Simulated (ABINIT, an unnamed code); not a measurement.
# AlN (P6_3/mmc): G0W0 with ABINIT, start to end, part 2 of 3

How does a plane-wave GW calculation on AlN (P6_3/mmc) run from the first input to the gap?

ABINIT 10.8.3.22 (patched build); LDA and many-body steps on it, plane waves. Known limits of the many-body steps: not at the basis limit; coarse k mesh.

So far. Step 2 (Ground state): The gap is direct, at Γ.

### Step 3. Bands along the symmetry lines

Level of this step: DFT, LDA, plane waves, norm-conserving pseudopotentials (ABINIT).

The cheap functional maps the bands first; the places of the edges decide which points the dearer methods must see.

Input file run.abi:

```
acell 3*1.0 Angstrom
rprim 
  3.312115741816 -0.000000000004 0.000000000000
  -1.656057870905 2.868376372688 0.000000000000
  0.000000000000 0.000000000000 4.187563000000
ntypat 2
znucl 13 7
natom 4
typat 1 1 2 2
xred 
  0.333333333333 0.666666666667 0.750000000000
  0.666666666667 0.333333333333 0.250000000000
  0.333333333333 0.666666666667 0.250000000000
  0.666666666667 0.333333333333 0.750000000000
pp_dirpath "pseudos"
pseudos "Al.upf, N.upf"
ecut 36
iscf -2
irdden 1
kptopt 0
nkpt 75
kpt 
  0.00000000 0.00000000 0.00000000
  0.06250000 0.00000000 0.00000000
  0.12500000 0.00000000 0.00000000
  0.18750000 0.00000000 0.00000000
  0.25000000 0.00000000 0.00000000
  0.31250000 0.00000000 0.00000000
  0.37500000 0.00000000 0.00000000
  0.43750000 0.00000000 0.00000000
  0.50000000 0.00000000 0.00000000
  0.47916667 0.04166667 0.00000000
  0.45833333 0.08333333 0.00000000
  0.43750000 0.12500000 0.00000000
  0.41666666 0.16666666 0.00000000
  0.39583333 0.20833333 0.00000000
  0.37500000 0.25000000 0.00000000
  0.35416666 0.29166666 0.00000000
  0.33333333 0.33333333 0.00000000
  0.29166666 0.29166666 0.00000000
  0.25000000 0.25000000 0.00000000
  0.20833333 0.20833333 0.00000000
  0.16666666 0.16666666 0.00000000
  0.12500000 0.12500000 0.00000000
  0.08333333 0.08333333 0.00000000
  0.04166667 0.04166667 0.00000000
  0.00000000 0.00000000 0.00000000
  0.00000000 0.00000000 0.06250000
  0.00000000 0.00000000 0.12500000
  0.00000000 0.00000000 0.18750000
  0.00000000 0.00000000 0.25000000
  0.00000000 0.00000000 0.31250000
  0.00000000 0.00000000 0.37500000
  0.00000000 0.00000000 0.43750000
  0.00000000 0.00000000 0.50000000
  0.06250000 0.00000000 0.50000000
  0.12500000 0.00000000 0.50000000
  0.18750000 0.00000000 0.50000000
  0.25000000 0.00000000 0.50000000
  0.31250000 0.00000000 0.50000000
  0.37500000 0.00000000 0.50000000
  0.43750000 0.00000000 0.50000000
  0.50000000 0.00000000 0.50000000
  0.47916667 0.04166667 0.50000000
  0.45833333 0.08333333 0.50000000
  0.43750000 0.12500000 0.50000000
  0.41666666 0.16666666 0.50000000
  0.39583333 0.20833333 0.50000000
  0.37500000 0.25000000 0.50000000
  0.35416666 0.29166666 0.50000000
  0.33333333 0.33333333 0.50000000
  0.29166666 0.29166666 0.50000000
  0.25000000 0.25000000 0.50000000
  0.20833333 0.20833333 0.50000000
  0.16666666 0.16666666 0.50000000
  0.12500000 0.12500000 0.50000000
  0.08333333 0.08333333 0.50000000
  0.04166667 0.04166667 0.50000000
  0.00000000 0.00000000 0.50000000
  0.50000000 0.00000000 0.50000000
  0.50000000 0.00000000 0.43750000
  0.50000000 0.00000000 0.37500000
  0.50000000 0.00000000 0.31250000
  0.50000000 0.00000000 0.25000000
  0.50000000 0.00000000 0.18750000
  0.50000000 0.00000000 0.12500000
  0.50000000 0.00000000 0.06250000
  0.50000000 0.00000000 0.00000000
  0.33333333 0.33333333 0.50000000
  0.33333333 0.33333333 0.43750000
  0.33333333 0.33333333 0.37500000
  0.33333333 0.33333333 0.31250000
  0.33333333 0.33333333 0.25000000
  0.33333333 0.33333333 0.18750000
  0.33333333 0.33333333 0.12500000
  0.33333333 0.33333333 0.06250000
  0.33333333 0.33333333 0.00000000
istwfk *1
nband 15
nbdbuf 2
tolwfr 1e-08
nstep 40
prtwf 0
prtvol 0
indata_prefix "in"
outdata_prefix "out"
tmpdata_prefix "tmp"
```

Run with:

```sh
abinit run.abi > log
```

Numbers of over 12 decimals in the logs are rounded to 6 here.

What it wrote:

```text
.Version 10.8.3.22 of ABINIT. v10.8.2 released Aug 2026.

 Symmetries : space group P6_3/m m c (#194); Bravais hP (primitive hexag.)
[... echo of the input left out ...]
== DATASET  1 ==================================================================
-   mpi_nproc: 1, omp_nthreads: -1 (-1 if OMP is not activated)

--- !DatasetInfo
iteration_state: {dtset: 1, }
dimensions: {natom: 4, nkpt: 75, mband: 15, nsppol: 1, nspinor: 1, nspden: 1, mpw: 2805, }
cutoff_energies: {ecut:  36.0, pawecutdg:  -1.0, }
electrons: {nelect:   1.60000000E+01, charge:   0.00000000E+00, occopt:   1.00000000E+00, tsmear:   1.00000000E-02, }

 Real(R)+Recip(G) space primitive vectors, cartesian coordinates (Bohr,Bohr^-1):
 R(1)=  6.2589916  0.0000000  0.0000000  G(1)=  0.1597701  0.0922433  0.0000000
 R(2)= -3.1294958  5.4204458  0.0000000  G(2)=  0.0000000  0.1844867  0.0000000
 R(3)=  0.0000000  0.0000000  7.9133472  G(3)=  0.0000000  0.0000000  0.1263688
 Unit cell volume ucvol=  2.6847237E+02 bohr^3
 Angles (23,13,12)=  9.00000000E+01  9.00000000E+01  1.20000000E+02 degrees

 getcut: wavevector=  0.0000  0.0000  0.0000  ngfft=  36  36  45
         ecut(hartree)=     36.000   => boxcut(ratio)=   2.05862

--- Pseudopotential description ------------------------------------------------
- Al Generated using ONCVPSP code by D. R. Hamann
- 13.00000   3.00000  180309                  znucl, zion, pspdat
12 -1012 2 -1 1854                            pspcod,pspxc,lmax,lloc,mmax
     nproj     2     2     2
  pspatm : epsatm=    0.57439143
         --- l  ekb(1:nproj) -->
             0    5.725870    0.726131
             1    6.190420    0.914022
             2   -4.229503   -0.925599
 pspatm: atomic psp has been read  and splines computed

- N Generated using ONCVPSP code by D. R. Hamann
-  7.00000   5.00000  180309                  znucl, zion, pspdat
12 -1012 1 -1 1058                            pspcod,pspxc,lmax,lloc,mmax
     nproj     2     2     0
  pspatm : epsatm=    5.30777321
         --- l  ekb(1:nproj) -->
[...]
pspatm: atomic psp has been read  and splines computed

--------------------------------------------------------------------------------

================================================================================
 prteigrs : about to open file out_EIG
 Non-SCF case, kpt    1 (  0.00000  0.00000  0.00000), residuals and eigenvalues=
  3.10E-09  5.30E-09  5.20E-09  2.03E-09  5.71E-09  5.97E-09  9.35E-09  3.14E-09
  7.81E-09  7.81E-09  1.41E-09  4.52E-09  6.11E-09  2.07E-05  3.53E-04
 -3.3554E-01 -1.9833E-01  2.1603E-02  1.5479E-01  1.5479E-01  2.1596E-01
  2.1596E-01  2.7484E-01  3.9603E-01  4.3142E-01  5.7190E-01  5.7190E-01
[...]
Non-SCF case, kpt    2 (  0.06250  0.00000  0.00000), residuals and eigenvalues=
  8.25E-09  2.47E-09  1.91E-09  3.40E-09  3.54E-09  3.34E-09  5.76E-09  5.25E-09
[...]
Non-SCF case, kpt   74 (  0.33333  0.33333  0.06250), residuals and eigenvalues=
[...]
Non-SCF case, kpt   75 (  0.33333  0.33333  0.00000), residuals and eigenvalues=
[...]
-2.3984E-01 -2.3984E-01  2.7583E-02  1.0839E-01  1.0839E-01  1.3657E-01
  1.3657E-01  1.8141E-01  4.6324E-01  4.9807E-01  5.9167E-01  5.9167E-01
[...]
--- !ResultsGS
iteration_state: {dtset: 1, }
comment   : Summary of ground state results
lattice_vectors:
- [  6.2589916,  -0.0000000,   0.0000000, ]
- [ -3.1294958,   5.4204458,   0.0000000, ]
- [  0.0000000,   0.0000000,   7.9133472, ]
lattice_lengths: [   6.25899,    6.25899,    7.91335, ]
lattice_angles: [ 90.000,  90.000, 120.000, ] # degrees, (23, 13, 12)
lattice_volume:   2.6847237E+02
convergence: {deltae:  0.000E+00, res2:  0.000E+00, residm:  9.997E-09, diffor:  0.000E+00, }
etotal    :  -2.56715052E+01
entropy   :   0.00000000E+00
fermie    :   2.74842722E-01
cartesian_stress_tensor: null
pressure_GPa: null
xred      :
- [  3.3333E-01,   6.6667E-01,   7.5000E-01, Al]
- [  6.6667E-01,   3.3333E-01,   2.5000E-01, Al]
- [  3.3333E-01,   6.6667E-01,   2.5000E-01,  N]
- [  6.6667E-01,   3.3333E-01,   7.5000E-01,  N]
cartesian_forces: null
force_length_stats: {min: null, max: null, mean: null, }

 Integrated electronic density in atomic spheres:
 ------------------------------------------------
 Atom  Sphere_radius  Integrated_density
[...]
================================================================================

 ----iterations are completed or convergence reached----

 Mean square residual over all n,k,spin=   52.450E-10; max=  99.965E-10
 reduced coordinates (array xred) for    4 atoms
[...]
0.333333333333      0.666666666667      0.250000000000
       0.666666666667      0.333333333333      0.750000000000

 cartesian coordinates (angstrom) at end:
    1      2e-12     1.912251     3.140672
    2      1.656058     0.956125     1.046891
    3      2e-12     1.912251     1.046891
    4      1.656058     0.956125     3.140672
 length scales=  1.889726125908  1.889726125908  1.889726125908 bohr
              =  1.000000000000  1.000000000000  1.000000000000 angstroms
 prteigrs : about to open file out_EIG
 Eigenvalues (hartree) for nkpt=  75  k points:
 kpt#   1, nband= 15, wtk=  1.00000, kpt=  0.0000  0.0000  0.0000 (reduced coord)
[...]
kpt#   2, nband= 15, wtk=  1.00000, kpt=  0.0625  0.0000  0.0000 (reduced coord)
[...]
kpt#   3, nband= 15, wtk=  1.00000, kpt=  0.1250  0.0000  0.0000 (reduced coord)
[...]
kpt#  74, nband= 15, wtk=  1.00000, kpt=  0.3333  0.3333  0.0625 (reduced coord)
  -0.23955   -0.23955    0.02852    0.09800    0.09800    0.14768    0.14768    0.17862
   0.46661    0.49866    0.59172    0.59172    0.68049    0.69609    0.69609
 kpt#  75, nband= 15, wtk=  1.00000, kpt=  0.3333  0.3333  0.0000 (reduced coord)
  -0.23984   -0.23984    0.02758    0.10839    0.10839    0.13657    0.13657    0.18141
   0.46324    0.49807    0.59167    0.59167    0.68043    0.70901    0.71080

== END DATASET(S) ==============================================================
================================================================================

 -outvars: echo values of variables after computation  --------
            nband          15
             nkpt          75
          spgroup         194
 [... the other variables as echoed above ...]

 Calculation completed.
```

This step gave:

```
gap                        : 3.298 eV
k of the valence top       : 0, 0, 0
k of the conduction bottom : 0, 0, 0
least direct gap           : 3.298 eV
```

The gap is 3.298 eV, as in the run before at this level.

Electronic bands along the path, in eV, zero at the top of the highest filled band; v1 is the highest filled band, c1 the lowest empty one:

```csv
point,v4,v3,v2,v1,c1,c2,c3,c4
Γ,-3.27,-1.60,-1.60,0.00,3.30,4.26,8.08,8.08
halfway,-3.98,-3.21,-1.44,-1.11,4.64,5.98,7.59,8.71
M,-4.49,-4.32,-2.89,-1.46,3.74,7.01,7.12,9.15
halfway,-4.49,-4.27,-3.08,-2.02,4.87,5.85,7.89,8.76
K,-4.53,-3.76,-3.76,-2.54,5.13,6.07,8.62,8.62
halfway,-4.93,-2.99,-1.74,-1.42,5.23,6.51,7.08,7.65
Γ,-3.27,-1.60,-1.60,0.00,3.30,4.26,8.08,8.08
halfway,-3.04,-1.86,-1.86,-1.38,4.39,4.91,7.84,7.84
A,-2.47,-2.47,-2.47,-2.47,5.59,5.59,8.29,8.29
halfway,-2.89,-2.89,-1.87,-1.87,5.29,5.29,8.92,8.92
L,-3.25,-3.25,-1.74,-1.74,4.98,4.98,9.13,9.13
halfway,-4.33,-4.33,-1.12,-1.12,5.74,5.74,8.84,8.84
H,-5.16,-5.16,-0.81,-0.81,6.77,6.77,7.96,7.96
halfway,-3.44,-3.44,-1.53,-1.53,5.52,5.52,8.83,8.83
A,-2.47,-2.47,-2.47,-2.47,5.59,5.59,8.29,8.29
jump to L,-3.25,-3.25,-1.74,-1.74,4.98,4.98,9.13,9.13
halfway,-4.16,-3.43,-2.08,-1.50,4.39,4.96,8.95,9.87
M,-4.49,-4.32,-2.89,-1.46,3.74,7.01,7.12,9.15
jump to H,-5.16,-5.16,-0.81,-0.81,6.77,6.77,7.96,7.96
halfway,-6.11,-3.53,-1.91,-1.91,6.20,6.32,8.47,8.47
K,-4.53,-3.76,-3.76,-2.54,5.13,6.07,8.62,8.62
```

### Step 4. Empty states on the mesh, 3×3×2 mesh, 78 bands

The sums over transitions need many empty states on a uniform mesh; this step solves for them.

Input file run.abi:

```
acell 3*1.0 Angstrom
rprim 
  3.312115741816 -0.000000000004 0.000000000000
  -1.656057870905 2.868376372688 0.000000000000
  0.000000000000 0.000000000000 4.187563000000
ntypat 2
znucl 13 7
natom 4
typat 1 1 2 2
xred 
  0.333333333333 0.666666666667 0.750000000000
  0.666666666667 0.333333333333 0.250000000000
  0.333333333333 0.666666666667 0.250000000000
  0.666666666667 0.333333333333 0.750000000000
pp_dirpath "pseudos"
pseudos "Al.upf, N.upf"
ecut 36
ngkpt 3 3 2
nshiftk 1
shiftk 0 0 0
kptopt 1
chksymbreak 0
iscf -2
irdden 1
istwfk *1
nband 78
nbdbuf 6
tolwfr 1e-09
nstep 60
prtvol 0
indata_prefix "in"
outdata_prefix "out"
tmpdata_prefix "tmp"
```

Run with:

```sh
abinit run.abi > log
```

What it wrote:

```text
.Version 10.8.3.22 of ABINIT. v10.8.2 released Aug 2026.

 Symmetries : space group P6_3/m m c (#194); Bravais hP (primitive hexag.)
[... echo of the input left out ...]
== DATASET  1 ==================================================================
-   mpi_nproc: 1, omp_nthreads: -1 (-1 if OMP is not activated)

--- !DatasetInfo
iteration_state: {dtset: 1, }
dimensions: {natom: 4, nkpt: 6, mband: 78, nsppol: 1, nspinor: 1, nspden: 1, mpw: 2794, }
cutoff_energies: {ecut:  36.0, pawecutdg:  -1.0, }
electrons: {nelect:   1.60000000E+01, charge:   0.00000000E+00, occopt:   1.00000000E+00, tsmear:   1.00000000E-02, }

 Real(R)+Recip(G) space primitive vectors, cartesian coordinates (Bohr,Bohr^-1):
 R(1)=  6.2589916  0.0000000  0.0000000  G(1)=  0.1597701  0.0922433  0.0000000
 R(2)= -3.1294958  5.4204458  0.0000000  G(2)=  0.0000000  0.1844867  0.0000000
 R(3)=  0.0000000  0.0000000  7.9133472  G(3)=  0.0000000  0.0000000  0.1263688
 Unit cell volume ucvol=  2.6847237E+02 bohr^3
 Angles (23,13,12)=  9.00000000E+01  9.00000000E+01  1.20000000E+02 degrees

 getcut: wavevector=  0.0000  0.0000  0.0000  ngfft=  36  36  45
         ecut(hartree)=     36.000   => boxcut(ratio)=   2.05862

--- Pseudopotential description ------------------------------------------------
- Al Generated using ONCVPSP code by D. R. Hamann
- 13.00000   3.00000  180309                  znucl, zion, pspdat
12 -1012 2 -1 1854                            pspcod,pspxc,lmax,lloc,mmax
     nproj     2     2     2
  pspatm : epsatm=    0.57439143
         --- l  ekb(1:nproj) -->
             0    5.725870    0.726131
             1    6.190420    0.914022
             2   -4.229503   -0.925599
 pspatm: atomic psp has been read  and splines computed

- N Generated using ONCVPSP code by D. R. Hamann
-  7.00000   5.00000  180309                  znucl, zion, pspdat
12 -1012 1 -1 1058                            pspcod,pspxc,lmax,lloc,mmax
     nproj     2     2     0
  pspatm : epsatm=    5.30777321
         --- l  ekb(1:nproj) -->
[...]
pspatm: atomic psp has been read  and splines computed

--------------------------------------------------------------------------------

================================================================================
 prteigrs : about to open file out_EIG
 Non-SCF case, kpt    1 (  0.00000  0.00000  0.00000), residuals and eigenvalues=
  4.39E-10  4.93E-10  1.95E-10  2.21E-10  4.38E-10  1.16E-10  8.01E-10  1.83E-10
  5.13E-10  3.29E-10  8.05E-11  1.66E-10  4.34E-10  8.39E-10  8.03E-11  3.34E-10
  8.64E-10  8.56E-11  4.55E-11  2.78E-10  6.49E-10  4.84E-11  6.69E-10  8.38E-10
[...]
1.27E-09  2.90E-09  1.82E-07  5.49E-05  3.92E-04  3.01E-04
 -3.3554E-01 -1.9833E-01  2.1603E-02  1.5479E-01  1.5479E-01  2.1596E-01
  2.1596E-01  2.7484E-01  3.9603E-01  4.3142E-01  5.7190E-01  5.7190E-01
[...]
2.8141E+00  2.8141E+00  2.8555E+00  2.9316E+00  2.9329E+00  2.9537E+00
 prteigrs : prtvol=0 or 1, do not print more k-points.

--- !ResultsGS
iteration_state: {dtset: 1, }
comment   : Summary of ground state results
lattice_vectors:
- [  6.2589916,  -0.0000000,   0.0000000, ]
- [ -3.1294958,   5.4204458,   0.0000000, ]
- [  0.0000000,   0.0000000,   7.9133472, ]
lattice_lengths: [   6.25899,    6.25899,    7.91335, ]
lattice_angles: [ 90.000,  90.000, 120.000, ] # degrees, (23, 13, 12)
lattice_volume:   2.6847237E+02
convergence: {deltae:  0.000E+00, res2:  0.000E+00, residm:  9.865E-10, diffor:  0.000E+00, }
etotal    :  -2.56715052E+01
entropy   :   0.00000000E+00
fermie    :   2.74842722E-01
cartesian_stress_tensor: null
pressure_GPa: null
xred      :
- [  3.3333E-01,   6.6667E-01,   7.5000E-01, Al]
- [  6.6667E-01,   3.3333E-01,   2.5000E-01, Al]
- [  3.3333E-01,   6.6667E-01,   2.5000E-01,  N]
- [  6.6667E-01,   3.3333E-01,   7.5000E-01,  N]
cartesian_forces: null
force_length_stats: {min: null, max: null, mean: null, }

 Integrated electronic density in atomic spheres:
 ------------------------------------------------
 Atom  Sphere_radius  Integrated_density
[...]
================================================================================

 ----iterations are completed or convergence reached----

 Mean square residual over all n,k,spin=   39.398E-11; max=  98.648E-11
 reduced coordinates (array xred) for    4 atoms
[...]
0.333333333333      0.666666666667      0.250000000000
       0.666666666667      0.333333333333      0.750000000000

 cartesian coordinates (angstrom) at end:
    1      2e-12     1.912251     3.140672
    2      1.656058     0.956125     1.046891
    3      2e-12     1.912251     1.046891
    4      1.656058     0.956125     3.140672
 length scales=  1.889726125908  1.889726125908  1.889726125908 bohr
              =  1.000000000000  1.000000000000  1.000000000000 angstroms
 prteigrs : about to open file out_EIG
 Eigenvalues (hartree) for nkpt=   6  k points:
 kpt#   1, nband= 78, wtk=  0.05556, kpt=  0.0000  0.0000  0.0000 (reduced coord)
[...]
2.28615    2.35246    2.39215    2.39215    2.42326    2.45255    2.45255    2.45267
   2.48039    2.48039    2.53077    2.53077    2.64951    2.79562    2.79562    2.80153
   2.81409    2.81409    2.85553    2.93163    2.93289    2.95366
 prteigrs : prtvol=0 or 1, do not print more k-points.

== END DATASET(S) ==============================================================
================================================================================

 -outvars: echo values of variables after computation  --------
            nband          78
             nkpt           6
          spgroup         194
 [... the other variables as echoed above ...]

 Calculation completed.
```

Numbers from this step:

```yaml
gap: 3.298 eV
k_of_the_valence_top: 0, 0, 0
k_of_the_conduction_bottom: 0, 0, 0
least_direct_gap: 3.298 eV
k_points_computed: 6
lowest_point_of_the_top_converged_band_above_the_valence_top: 62.0673 eV
```

On this mesh the gap is 3.298 eV.

[end of part 2 of 3]

[Paths, hosts, dates, memory and timing lines, banners, echoed tables and standing remarks are left out of the program output.]

[Logs are printed without paths, hosts, clocks, repeated set-up lines and the standing remarks that a program may print on its own settings, such as how far it seeks lower states.]

[Runs of the session that timed out or met a known fault of the program may be left out.]

[Hosts, paths, dates, database ids (printed as entryN), source tags and the programs' standing remarks are cut or masked in the printed files.]

[G0W0 gaps are taken among the corrected bands and points alone; a level outside them can change the order at an edge.]

[Where the unnamed code stands beside ABINIT at settings called matched, ABINIT's density can come from a denser mesh and the files from another edition; pairs whose starting gaps differed by over 0.03 eV were left out, so agreement reads better than it is.]
